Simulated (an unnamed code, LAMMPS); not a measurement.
**A ladder of settings on amorphous carbon (174 atoms)**

Aim: see how far forces, energy and pressure of amorphous carbon (174 atoms) move when the settings change, and what each change costs. A setting counts as converged where the r.m.s. difference of forces stays under 1 % of the r.m.s. force.

Main program and level: unnamed code; Kohn-Sham DFT, PBE, PAW (set soft_2), plane waves.

## 1. Set-up

The cell holds 174 atoms: 174 C. Its edges and angles: a = 11.515 Å, b = 11.515 Å, c = 11.515 Å, α = 90.0°, β = 90.0°, γ = 90.0°. 174 atoms (174 C) placed at random at 2.27 g/cm³, melted at 5500 K for 10 ps at fixed volume with the Tersoff potential (Tersoff, Phys. Rev. B 39, 5566 (1989)). Quenched from 5500 K to 100 K at 120 K/ps and fixed volume, held 5 ps.

Before any run, some limits are plain. The quench rate of 120 K/ps is orders of magnitude faster than experiment, which tends to freeze in extra defects. The network of bonds at the start is that of the classical potential that made the cell, and needn't be the one that DFT or experiment would give. The Brillouin zone is sampled at Γ only, in a cell whose shortest periodic width is 12 Å.

## 2. The classical run that made the cell

A classical potential makes the cell, at a small fraction of what the same run would cost in DFT.

This step: classical MD, Tersoff potential (Tersoff, Phys. Rev. B 39, 5566 (1989)) (LAMMPS 22 Jul 2025 - Update 4).

in.lmp reads:

```
# melt-quench of C174
units metal
atom_style atomic
boundary p p p
region box block 0 11.5149 0 11.5149 0 11.5149
create_box 1 box
mass 1 12.0110   # C
create_atoms 1 random 174 231578 NULL overlap 1.49 maxtry 2000
pair_style tersoff
pair_coeff * * SiCGe.tersoff C
neigh_modify delay 0 every 1 check yes
thermo_style custom step time temp pe press density
thermo_modify norm yes
timestep 0.0005
thermo 100
min_style cg
minimize 1e-4 1e-4 200 2000
reset_timestep 0
velocity all create 5500 231579 mom yes dist gaussian
fix lim all nve/limit 0.05
fix lan all langevin 5500 5500 0.05 231580 zero yes
thermo 500
run 1000 post no
unfix lim
unfix lan
thermo 3333
fix md all nvt temp 5500 5500 0.05
run 20000 post no
unfix md
thermo 9000
fix md all nvt temp 5500 100 0.05
run 90000 post no
unfix md
thermo 5000
fix md all nvt temp 100 100 0.05
run 10000 post no
unfix md
write_dump all custom glass.dump id type xs ys zs modify sort id
```

Command:

```sh
lmp -in in.lmp -log none -nocite
```

Numbers of over 12 decimals in the logs are rounded to 6 here.

The log of the run:

```text
LAMMPS (22 Jul 2025 - Update 4)
Created orthogonal box = (0 0 0) to (11.5149 11.5149 11.5149)
Created 174 atoms
   Step          Time           Temp          PotEng         Press         Density
         0   0              0             -2.8341828     -202260.32      2.2729871
        49   0.0245         0             -5.5830502     -42517.75       2.2729871
Minimization stats:
  Stopping criterion = energy tolerance
  Energy initial, next-to-last, final =
      -2.8341827719408  -5.58263498359321  -5.58305015590964
  Force two-norm initial, final = 142.18917 22.625265
  Iterations, force evaluations = 49 80
   Step          Time           Temp          PotEng         Press         Density
         0   0              5500          -5.5830502      43524.551      2.2729871
       500   0.25           5777.8247     -5.5587886      31587.764      2.2729871
[... 5 lines left out ...]
      6666   3.333          5848.8842     -6.0022966      21064.912      2.2729871
      9999   4.9995         5465.953      -5.993835       63022.299      2.2729871
     13332   6.666          5172.6817     -5.8965654      32210.418      2.2729871
     16665   8.3325         5686.3879     -5.964321      -2777.5597      2.2729871
     19998   9.999          5402.5029     -5.9749666      99244.942      2.2729871
[... 1 line left out ...]
   Step          Time           Temp          PotEng         Press         Density
[... 12 lines left out ...]
   Step          Time           Temp          PotEng         Press         Density
    111000   55.5           103.79601     -6.9242737     -120222.25      2.2729871
    115000   57.5           92.204345     -6.9255467     -117812.1       2.2729871
    120000   60             95.689227     -6.9251524     -112932.8       2.2729871
    121000   60.5           109.17066     -6.9243167     -119144.92      2.2729871
```

## 3. Plane-wave single point

The first run fixes the reference, at a cutoff of 420 eV.

input.yaml reads:

```yaml
crystal:
  lattice:
    - [11.5149, 0.0, 0.0]
    - [0.0, 11.5149, 0.0]
    - [0.0, 0.0, 11.5149]
  atoms:
    - { symbol: C, position: [0.03825, 0.2873, 0.35423] }
    - { symbol: C, position: [0.77228, 0.37355, 0.91708] }
    - { symbol: C, position: [0.18568, 0.97154, 0.70795] }
    - { symbol: C, position: [0.51714, 0.11799, 0.1588] }
    - { symbol: C, position: [0.23988, 0.2574, 0.46292] }
    - { symbol: C, position: [0.31313, 0.74076, 0.5331] }
    - { symbol: C, position: [0.70695, 0.29265, 0.38454] }
    - { symbol: C, position: [0.862, 0.30088, 0.73865] }
    - { symbol: C, position: [0.5802, 0.52504, 0.48449] }
    - { symbol: C, position: [0.24346, 0.38803, 0.01488] }
    - { symbol: C, position: [0.71734, 0.83466, 0.14802] }
    - { symbol: C, position: [0.13667, 0.93402, 0.96761] }
    - { symbol: C, position: [0.1287, 0.18466, 0.18738] }
    - { symbol: C, position: [0.05286, 0.64746, 0.21573] }
    - { symbol: C, position: [0.95299, 0.44817, 0.09704] }
    - { symbol: C, position: [0.4499, 0.51894, 0.72518] }
    - { symbol: C, position: [0.49197, 0.24038, 0.62866] }
    - { symbol: C, position: [0.9161, 0.85733, 0.783] }
    - { symbol: C, position: [0.00395, 0.11814, 0.95227] }
    - { symbol: C, position: [0.35916, 0.63058, 0.46299] }
    - { symbol: C, position: [0.79296, 0.5938, 0.39255] }
    - { symbol: C, position: [0.6379, 0.56424, 0.18086] }
    - { symbol: C, position: [0.65594, 0.00038, 0.53751] }
    - { symbol: C, position: [0.3983, 0.32682, 0.60376] }
    - { symbol: C, position: [0.46642, 0.64919, 0.73765] }
    - { symbol: C, position: [0.78882, 0.01768, 0.84031] }
    - { symbol: C, position: [0.41817, 0.46435, 0.61266] }
    - { symbol: C, position: [0.28267, 0.93599, 0.79459] }
    - { symbol: C, position: [0.12334, 0.07983, 0.25056] }
    - { symbol: C, position: [0.11779, 0.58375, 0.31106] }
    - { symbol: C, position: [0.94476, 0.76471, 0.3893] }
    - { symbol: C, position: [0.28131, 0.27647, 0.58258] }
    [... 136 atom lines left out ...]
    - { symbol: C, position: [0.97209, 0.66405, 0.83774] }
    - { symbol: C, position: [0.83525, 0.57311, 0.26825] }
    - { symbol: C, position: [0.88137, 0.13975, 0.99742] }
    - { symbol: C, position: [0.17613, 0.0782, 0.36865] }
    - { symbol: C, position: [0.81414, 0.89521, 0.84867] }
    - { symbol: C, position: [0.19888, 0.73934, 0.60118] }
kpoints:
  mp_grid: { grid: [1, 1, 1] }
hamiltonian:
  xc: pbe
scf:
  occupations: { method: fermi_dirac, width: 0.025 }
output:
  forces: true
  stress: true
  populations: intrinsic
  dos:
    method: { smearing: { sigma: 0.1 } }
    de: 0.1
    projected: { site_lists: { C: [C] } }
  eigenvalues: true
  write_density: true
  write_potential: true
  volumetric_format: npy
```

Command:

```sh
dft run input.yaml --threads 4 --pin off --max-ram 8192MiB --backend cpu --events-out ev --progress --plain --runs-dir out
```

The log of the run:

```text
Engine: dft, aarch64-unknown-linux-gnu
Pseudopotentials: kind: paw
Pseudopotential: C, paw, valence charge 4, recommended cutoff 420 eV (normal), C.paw
[... 5 lines on functional and potentials left out ...]
Crystal: 174 atoms, lattice volume = 1526.794 Å³
Basis set: ecut = 420 eV, 29855 PW (Γ), exchange–correlation on 160×160×160 points (8 copies of the dense FFT grid, shifted against one another)
Bands: 522, of which v1, the nominal top of the filled ones, is band 348 counted from 1 (347 counted from 0)
Symmetry: 1 space group operations
Space group: P1 (ITA 1), of the structure as read, at distance tolerance 1.2e-4 Å
k-points: 1
[... 3 lines on functional and potentials left out ...]
Initial density: superposition of atomic densities (neutral atoms: chi_scale 0, normalization atom), corrected by the library's trained network
Initial wavefunctions: pseudopotential atomic-orbital guess
Functional: x = pbe(κ = 0.804, μ = 0.219515), c = pbe(β = 0.066725)
SCF iter   1: F=—  HF=-43476.774526 eV  |F-HF|=—  |Δ(HF+E_count)|=         —  Δρ=1.60e-2  dr2=8.42e0  ethr=1.77e-3  ⟨swp⟩=6.0  Hψ=2222  notcnv=0  defer=92
preconditioner: auto → LDOS  [metal: Δε(μ)=0.019 eV  Ē_g=13.501 eV  σ=0.025 eV  W_gap=0.19  n_scr=364 (ndim 8)  ℏωp=25.1 eV  f_vac=0.029  D(μ)=60.95/eV (n_scr^D=484)  β→1.0]
SCF iter   2: F=—  HF=-43476.002079 eV  |F-HF|=—  |Δ(HF+E_count)|=   7.72e-1  Δρ=7.33e-3  dr2=1.16e0  ethr=1.21e-3  ⟨swp⟩=3.0  Hψ=828  notcnv=0  defer=152
SCF iter   3: F=—  HF=-43475.877622 eV  |F-HF|=—  |Δ(HF+E_count)|=   1.24e-1  Δρ=2.99e-3  dr2=2.80e-1  ethr=1.67e-4  ⟨swp⟩=4.0  Hψ=647  notcnv=0  defer=152
SCF iter   4: F=—  HF=-43475.852966 eV  |F-HF|=—  |Δ(HF+E_count)|=   2.47e-2  Δρ=1.35e-3  dr2=5.97e-2  ethr=4.02e-5  ⟨swp⟩=2.0  Hψ=460  notcnv=0  defer=152
SCF iter   5: F=—  HF=-43475.847997 eV  |F-HF|=—  |Δ(HF+E_count)|=   4.97e-3  Δρ=6.31e-4  dr2=1.10e-2  ethr=8.57e-6  ⟨swp⟩=2.0  Hψ=423  notcnv=0  defer=152
SCF iter   6: F=—  HF=-43475.847082 eV  |F-HF|=—  |Δ(HF+E_count)|=   9.14e-4  Δρ=2.79e-4  dr2=2.11e-3  ethr=1.59e-6  ⟨swp⟩=2.0  Hψ=609  notcnv=0  defer=152
SCF iter   7: F=—  HF=-43475.846893 eV  |F-HF|=—  |Δ(HF+E_count)|=   1.89e-4  Δρ=1.26e-4  dr2=3.99e-4  ethr=3.03e-7  ⟨swp⟩=2.0  Hψ=410  notcnv=0  defer=152
SCF iter   8: F=—  HF=-43475.846933 eV  |F-HF|=—  |Δ(HF+E_count)|=   3.99e-5  Δρ=5.90e-5  dr2=8.98e-5  ethr=5.74e-8  ⟨swp⟩=3.0  Hψ=725  notcnv=0  defer=152
SCF iter   9: F=—  HF=-43475.847323 eV  |F-HF|=—  |Δ(HF+E_count)|=   3.90e-4  Δρ=3.33e-5  dr2=3.01e-5  ethr=1.29e-8  ⟨swp⟩=1.0  Hψ=522  notcnv=0  defer=152
SCF iter  10: F=—  HF=-43475.847321 eV  |F-HF|=—  |Δ(HF+E_count)|=   2.13e-6  Δρ=1.67e-5  dr2=7.67e-6  ethr=4.33e-9  ⟨swp⟩=2.0  Hψ=607  notcnv=0  defer=152
SCF iter  11: F=—  HF=-43475.847320 eV  |F-HF|=—  |Δ(HF+E_count)|=   4.42e-7  Δρ=8.20e-6  dr2=1.72e-6  ethr=1.10e-9  ⟨swp⟩=2.0  Hψ=640  notcnv=0  defer=152
SCF iter  12: F=—  HF=-43475.847320 eV  |F-HF|=—  |Δ(HF+E_count)|=   1.20e-7  Δρ=4.49e-6  dr2=4.81e-7  ethr=2.47e-10  ⟨swp⟩=2.0  Hψ=663  notcnv=0  defer=152
SCF iter  13: F=—  HF=-43475.847320 eV  |F-HF|=—  |Δ(HF+E_count)|=   2.79e-8  Δρ=2.47e-6  dr2=1.47e-7  ethr=6.92e-11  ⟨swp⟩=2.0  Hψ=412  notcnv=0  defer=152
SCF iter  14: F=-43475.847320 eV  HF=-43475.847320 eV  |F-HF|=3.69e-8  |Δ(HF+E_count)|=   1.08e-8  Δρ=1.33e-6  dr2=4.57e-8  ethr=1.44e-11  ⟨swp⟩=25.0  Hψ=4437  notcnv=0
SCF 1 converged in 14 iterations: F = -43475.847320 eV  dr2 = 4.57e-8
  greatest PAW one-centre occupation: 0.695 electrons in one spin orbital (limit 2), on the C atom at site 40 (counted from 0), in its partial waves of l = 0
SCF converged after 14 iterations
Free energy (F): -43475.847320 eV
Harris-Foulkes:  -43475.847320 eV  (|F-HF|=3.69e-8)
Internal energy: -43475.708489 eV  (E = F + TS)
E sigma→0 (E₀):  -43475.777905 eV
Entropy (-TS):   -0.138831 eV (-0.798 meV/atom)
Fermi energy:    7.039139 eV
--- Per-component energies (eV) ---
  E_band       = -929.738799
  E_kinetic    = 15196.154244
  E_local      = -24456.021036  (includes V_loc(G=0)·N_el)
  E_nonlocal   = 4633.352694
  E_hartree    = 7450.084490
  E_xc         = -8177.165147
  E_vxc        = -10117.779394  (∫ρ·V_xc dr)
  E_paw        = -17206.589692  (= ΣΔE_a)
  E_vpaw       = -1085.617645  (= ΣTr[D̂ρ^β])
  E_aug_tail   = 0.001217  (compensation charges beyond the density's cutoff)
  E_ewald      = -20915.525259
  E_smearing   = -0.138831  (= −TS)
  E_closure    = -0.000000  (closes the sum)
  Σ components = -43475.847320   (vs F -43475.847320, Δ=0.00e0)
--- Forces (eV/Å), atoms counted from 1 ---
  atom   1  C      1.24233851     0.72352890     1.57595032
  atom   2  C      1.35434925    -1.33541449    -1.43095373
  atom   3  C      0.92357127    -0.04854834     0.12122150
  atom   4  C     -2.34033517     0.87553647    -1.87599419
  atom   5  C     -2.11967715     2.40431235    -0.99283988
  atom   6  C     -1.24417181     0.20709108    -1.64824261
  atom   7  C      0.03523507    -0.45620102    -0.25236673
  atom   8  C     -1.99198367    -0.28765545     1.51040718
  atom   9  C     -0.78056648     1.31221433    -2.29471387
  atom  10  C      0.43527611    -0.17974098     1.47019410
  atom  11  C     -1.24108782    -1.74978180     1.57360140
  atom  12  C      0.40147596    -0.22341194    -0.24662680
  atom  13  C      0.50418960    -0.77528979    -2.25111185
  atom  14  C     -0.59388510    -0.88296789     0.09013175
[...]
atom 173  C     -2.18509160    -0.88500454     1.01787508
  atom 174  C      1.15425264    -1.16096322    -0.31880246
  max |Σ_I F_I| component: 2.81e-5 eV/Å
--- Stress (GPa, compression-positive) ---
      -23.133240      -0.453205      -1.004943
       -0.453205     -18.675680       2.543622
       -1.004942       2.543621     -21.535986
  P = ⅓ Tr σ = -21.1150 GPa (-211.150 kbar)
--- Band table (eV) ---
  k-point 0: bands = ["-12.7467", "-11.9672", "-11.9042", "-11.6747", [... 506 levels ...], "16.0262", "16.0618", "16.0822", "16.1232", "16.1446", "16.1775", "16.2386", "16.2766", "16.2855", "16.3094", "16.3870", "16.3951"]
--- intrinsic populations: 174 sites ---
  site symbol       q [e]
     0      C      3.9617
     1      C      3.9397
     2      C      4.0195
[...]
173      C      4.0180
  spilling = 0.000000 (of n_electrons = 696.000000)
```

The job ended after 52 s (4 threads of Arm Neoverse V1, shared host; peak memory 2.3 GiB).

Read from the output:

| Property | Result |
| --- | --- |
| free energy | -43475.8473 eV |
| free energy per atom | -249.8612 eV/atom |
| SCF cycles | 14 |
| pressure | -21.11 GPa |
| r.m.s. force component | 1.42 eV/Å |
| longest force | 5.435 eV/Å |
| Fermi energy | 7.039 eV |
| levels partly filled by over 2 per cent | 6 |

The r.m.s. force component of 1.4 eV/Å and the pressure of -21 GPa set the scale for the differences below.

## 4. Functional LDA

LDA has no gradient correction and tends to overbind.

This step: Kohn-Sham DFT, LDA, PAW (set soft_2), plane waves (unnamed code).

input.yaml, the sections that differ from step 3:

```yaml
hamiltonian:
  xc: lda
output:
  forces: true
  stress: true
  populations: intrinsic
  dos:
    method: { smearing: { sigma: 0.08 } }
    de: 0.1
    projected: { site_lists: { C: [C] } }
  eigenvalues: true
# crystal, kpoints, scf: as in step 3
```

The log of the run:

```text
[...]
Crystal: 174 atoms, lattice volume = 1526.794 Å³
Basis set: ecut = 420 eV, 29855 PW (Γ)
Bands: 522, of which v1, the nominal top of the filled ones, is band 348 counted from 1 (347 counted from 0)
Symmetry: 1 space group operations
[...]
k-points: 1
[...]
SCF iter   1: F=—  HF=-42090.927771 eV  |F-HF|=—  |Δ(HF+E_count)|=         —  Δρ=1.67e-2  dr2=8.52e0  ethr=1.77e-3  ⟨swp⟩=6.0  Hψ=2110  notcnv=0  defer=141
[...]
SCF iter  13: F=—  HF=-42089.716920 eV  |F-HF|=—  |Δ(HF+E_count)|=   3.57e-8  Δρ=2.44e-6  dr2=1.43e-7  ethr=6.13e-11  ⟨swp⟩=2.0  Hψ=402  notcnv=0  defer=148
SCF iter  14: F=-42089.716920 eV  HF=-42089.716920 eV  |F-HF|=4.58e-8  |Δ(HF+E_count)|=   1.19e-8  Δρ=1.46e-6  dr2=5.41e-8  ethr=1.44e-11  ⟨swp⟩=22.0  Hψ=3062  notcnv=0
SCF 1 converged in 14 iterations: F = -42089.716920 eV  dr2 = 5.41e-8
[...]
SCF converged after 14 iterations
Free energy (F): -42089.716920 eV
[...]
Internal energy: -42089.577036 eV  (E = F + TS)
E sigma→0 (E₀):  -42089.646978 eV
Entropy (-TS):   -0.139884 eV (-0.804 meV/atom)
Fermi energy:    6.761069 eV
[...]
Σ components = -42089.716920   (vs F -42089.716920, Δ=0.00e0)
--- Forces (eV/Å), atoms counted from 1 ---
  atom   1  C      1.23295529     0.72714063     1.53061544
  atom   2  C      1.28898143    -1.27400293    -1.44595976
  atom   3  C      0.88450234     0.00514015     0.12808766
  atom   4  C     -2.25464375     1.02338578    -2.02405609
[...]
atom 174  C      1.12563707    -1.25602128    -0.36463226
  max |Σ_I F_I| component: 5.12e-5 eV/Å
--- Stress (GPa, compression-positive) ---
      -31.628811      -0.452557      -0.967629
       -0.452557     -27.017188       2.425724
       -0.967629       2.425725     -30.092974
  P = ⅓ Tr σ = -29.5797 GPa (-295.797 kbar)
--- Band table (eV) ---
[...]
--- intrinsic populations: 174 sites ---
  site symbol       q [e]
     0      C      3.9633
     1      C      3.9430
     2      C      4.0187
[...]
173      C      4.0176
  spilling = -0.000000 (of n_electrons = 696.000000)
```

Run time: 47 s. Hardware: 4 threads; peak memory 2.1 GiB; 3.1 min of CPU time.

Forces differ from the reference by 71 meV/Å r.m.s., 5.0 % of their size; the pressure by -8.5 GPa.

## 5. Dispersion D3(BJ)

Semilocal functionals miss long-range dispersion, so a term for it is added. Such a term doesn't depend on the density, so the levels stay.

This step: Kohn-Sham DFT, PBE+D3(BJ), PAW (set soft_2), plane waves (unnamed code).

input.yaml: that of step 4 with these lines changed.

```diff
@@ -10,3 +10,4 @@
 hamiltonian:
-  xc: lda
+  xc: pbe
+  dispersion: d3bj
 scf:
@@ -18,3 +19,3 @@
   dos:
-    method: { smearing: { sigma: 0.08 } }
+    method: { smearing: { sigma: 0.1 } }
     de: 0.1
```

The log of the run:

```text
[...]
Crystal: 174 atoms, lattice volume = 1526.794 Å³
Basis set: ecut = 420 eV, 29855 PW (Γ), exchange–correlation on 160×160×160 points (8 copies of the dense FFT grid, shifted against one another)
Bands: 522, of which v1, the nominal top of the filled ones, is band 348 counted from 1 (347 counted from 0)
Symmetry: 1 space group operations
[...]
k-points: 1
[...]
SCF iter   1: F=—  HF=-43504.787499 eV  |F-HF|=—  |Δ(HF+E_count)|=         —  Δρ=1.60e-2  dr2=8.42e0  ethr=1.77e-3  ⟨swp⟩=6.0  Hψ=2222  notcnv=0  defer=92
[...]
SCF iter  13: F=—  HF=-43503.860293 eV  |F-HF|=—  |Δ(HF+E_count)|=   2.79e-8  Δρ=2.47e-6  dr2=1.47e-7  ethr=6.92e-11  ⟨swp⟩=2.0  Hψ=412  notcnv=0  defer=152
SCF iter  14: F=-43503.860293 eV  HF=-43503.860293 eV  |F-HF|=3.69e-8  |Δ(HF+E_count)|=   1.08e-8  Δρ=1.34e-6  dr2=4.58e-8  ethr=1.44e-11  ⟨swp⟩=21.0  Hψ=3052  notcnv=0
SCF 1 converged in 14 iterations: F = -43503.860293 eV  dr2 = 4.58e-8
[...]
SCF converged after 14 iterations
Free energy (F): -43503.860293 eV
[...]
Internal energy: -43503.721462 eV  (E = F + TS)
E sigma→0 (E₀):  -43503.790878 eV
Entropy (-TS):   -0.138831 eV (-0.798 meV/atom)
Fermi energy:    7.039139 eV
[...]
Σ components = -43503.860293   (vs F -43503.860293, Δ=0.00e0)
--- Forces (eV/Å), atoms counted from 1 ---
  atom   1  C      1.24977216     0.73961135     1.60061896
  atom   2  C      1.46709507    -1.39971672    -1.56538185
  atom   3  C      0.91787949    -0.05361396     0.12401606
  atom   4  C     -2.35686141     0.85549927    -1.85479276
[...]
atom 174  C      1.15850997    -1.14087267    -0.31105945
  max |Σ_I F_I| component: 2.80e-5 eV/Å
--- Stress (GPa, compression-positive) ---
      -25.133729      -0.490999      -1.009728
       -0.490999     -20.717611       2.588616
       -1.009727       2.588616     -23.482239
  P = ⅓ Tr σ = -23.1112 GPa (-231.112 kbar)
--- Band table (eV) ---
[...]
--- intrinsic populations: 174 sites ---
  site symbol       q [e]
     0      C      3.9617
     1      C      3.9397
     2      C      4.0195
[...]
173      C      4.0180
  spilling = -0.000000 (of n_electrons = 696.000000)
```

It took 48 s on 4 threads; peak memory 2.2 GiB; 3.1 min of CPU time.

Forces differ from the reference by 37 meV/Å r.m.s., 2.6 % of their size; the pressure by -2.0 GPa.

(Part 1 of 4 ends here.)

[Logs are printed without paths, hosts, clocks, repeated set-up lines and the standing remarks that a program may print on its own settings, such as how far it seeks lower states.]

[Hosts, paths, dates, database ids (printed as entryN), source tags and the programs' standing remarks are cut or masked in the printed files.]
